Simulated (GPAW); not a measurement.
An input for GPAW 26.7.0 (CaO (P6_3/mmc)):

```python
import json
import numpy as np
from gpaw.mpi import world
from gpaw.response.g0w0 import G0W0

gw = G0W0('full.gpw',
    filename='gw',
    kpts=[0],
    bands=(14, 18),
    ecut=52,
    nbands=56,
    integrate_gamma='1BZ',
    ppa=True)
gw.calculate()
res = {mode: {k: v for k, v in r.items() if k != 'sigma_eskwn'}
       for mode, r in gw.all_results.items()}

if world.rank == 0:
    with open('result.json', 'w') as f:
        json.dump(res, f, default=lambda x: x.tolist())
```

```sh
mpirun -n 4 gpaw python run.py
```

The stored states that it reads are on a 3×3×4 mesh. Symmetry: P6_3/mmc, No. 194, hexagonal system. Conventional cell: a = 3.992 Å, b = 3.992 Å, c = 4.785 Å, α = 90.00°, β = 90.00°, γ = 120.00°. Ca has 5 O at 2.30 to 2.39 Å nearest. O has 5 Ca at 2.30 to 2.39 Å nearest. Farther neighbours and most contacts between anions are not listed.

Question: How long will it take on 4 MPI ranks of Arm Neoverse V1, shared host, and how much memory?

It took 4 min; on shared hardware allow 2 min to 8 min. Peak host memory was 1.1 GiB.

The screening grows as filled bands × empty bands × pairs of k points, times the square of the screening basis for the matrix.

[Paths, hosts, dates, memory and timing lines, banners, echoed tables and standing remarks are left out of the program output.]

[Logs are printed without paths, hosts, clocks, repeated set-up lines and the standing remarks that a program may print on its own settings, such as how far it seeks lower states.]

[Runs of the session that timed out or met a known fault of the program may be left out.]

[Hosts, paths, dates, database ids (printed as entryN), source tags and the programs' standing remarks are cut or masked in the printed files.]
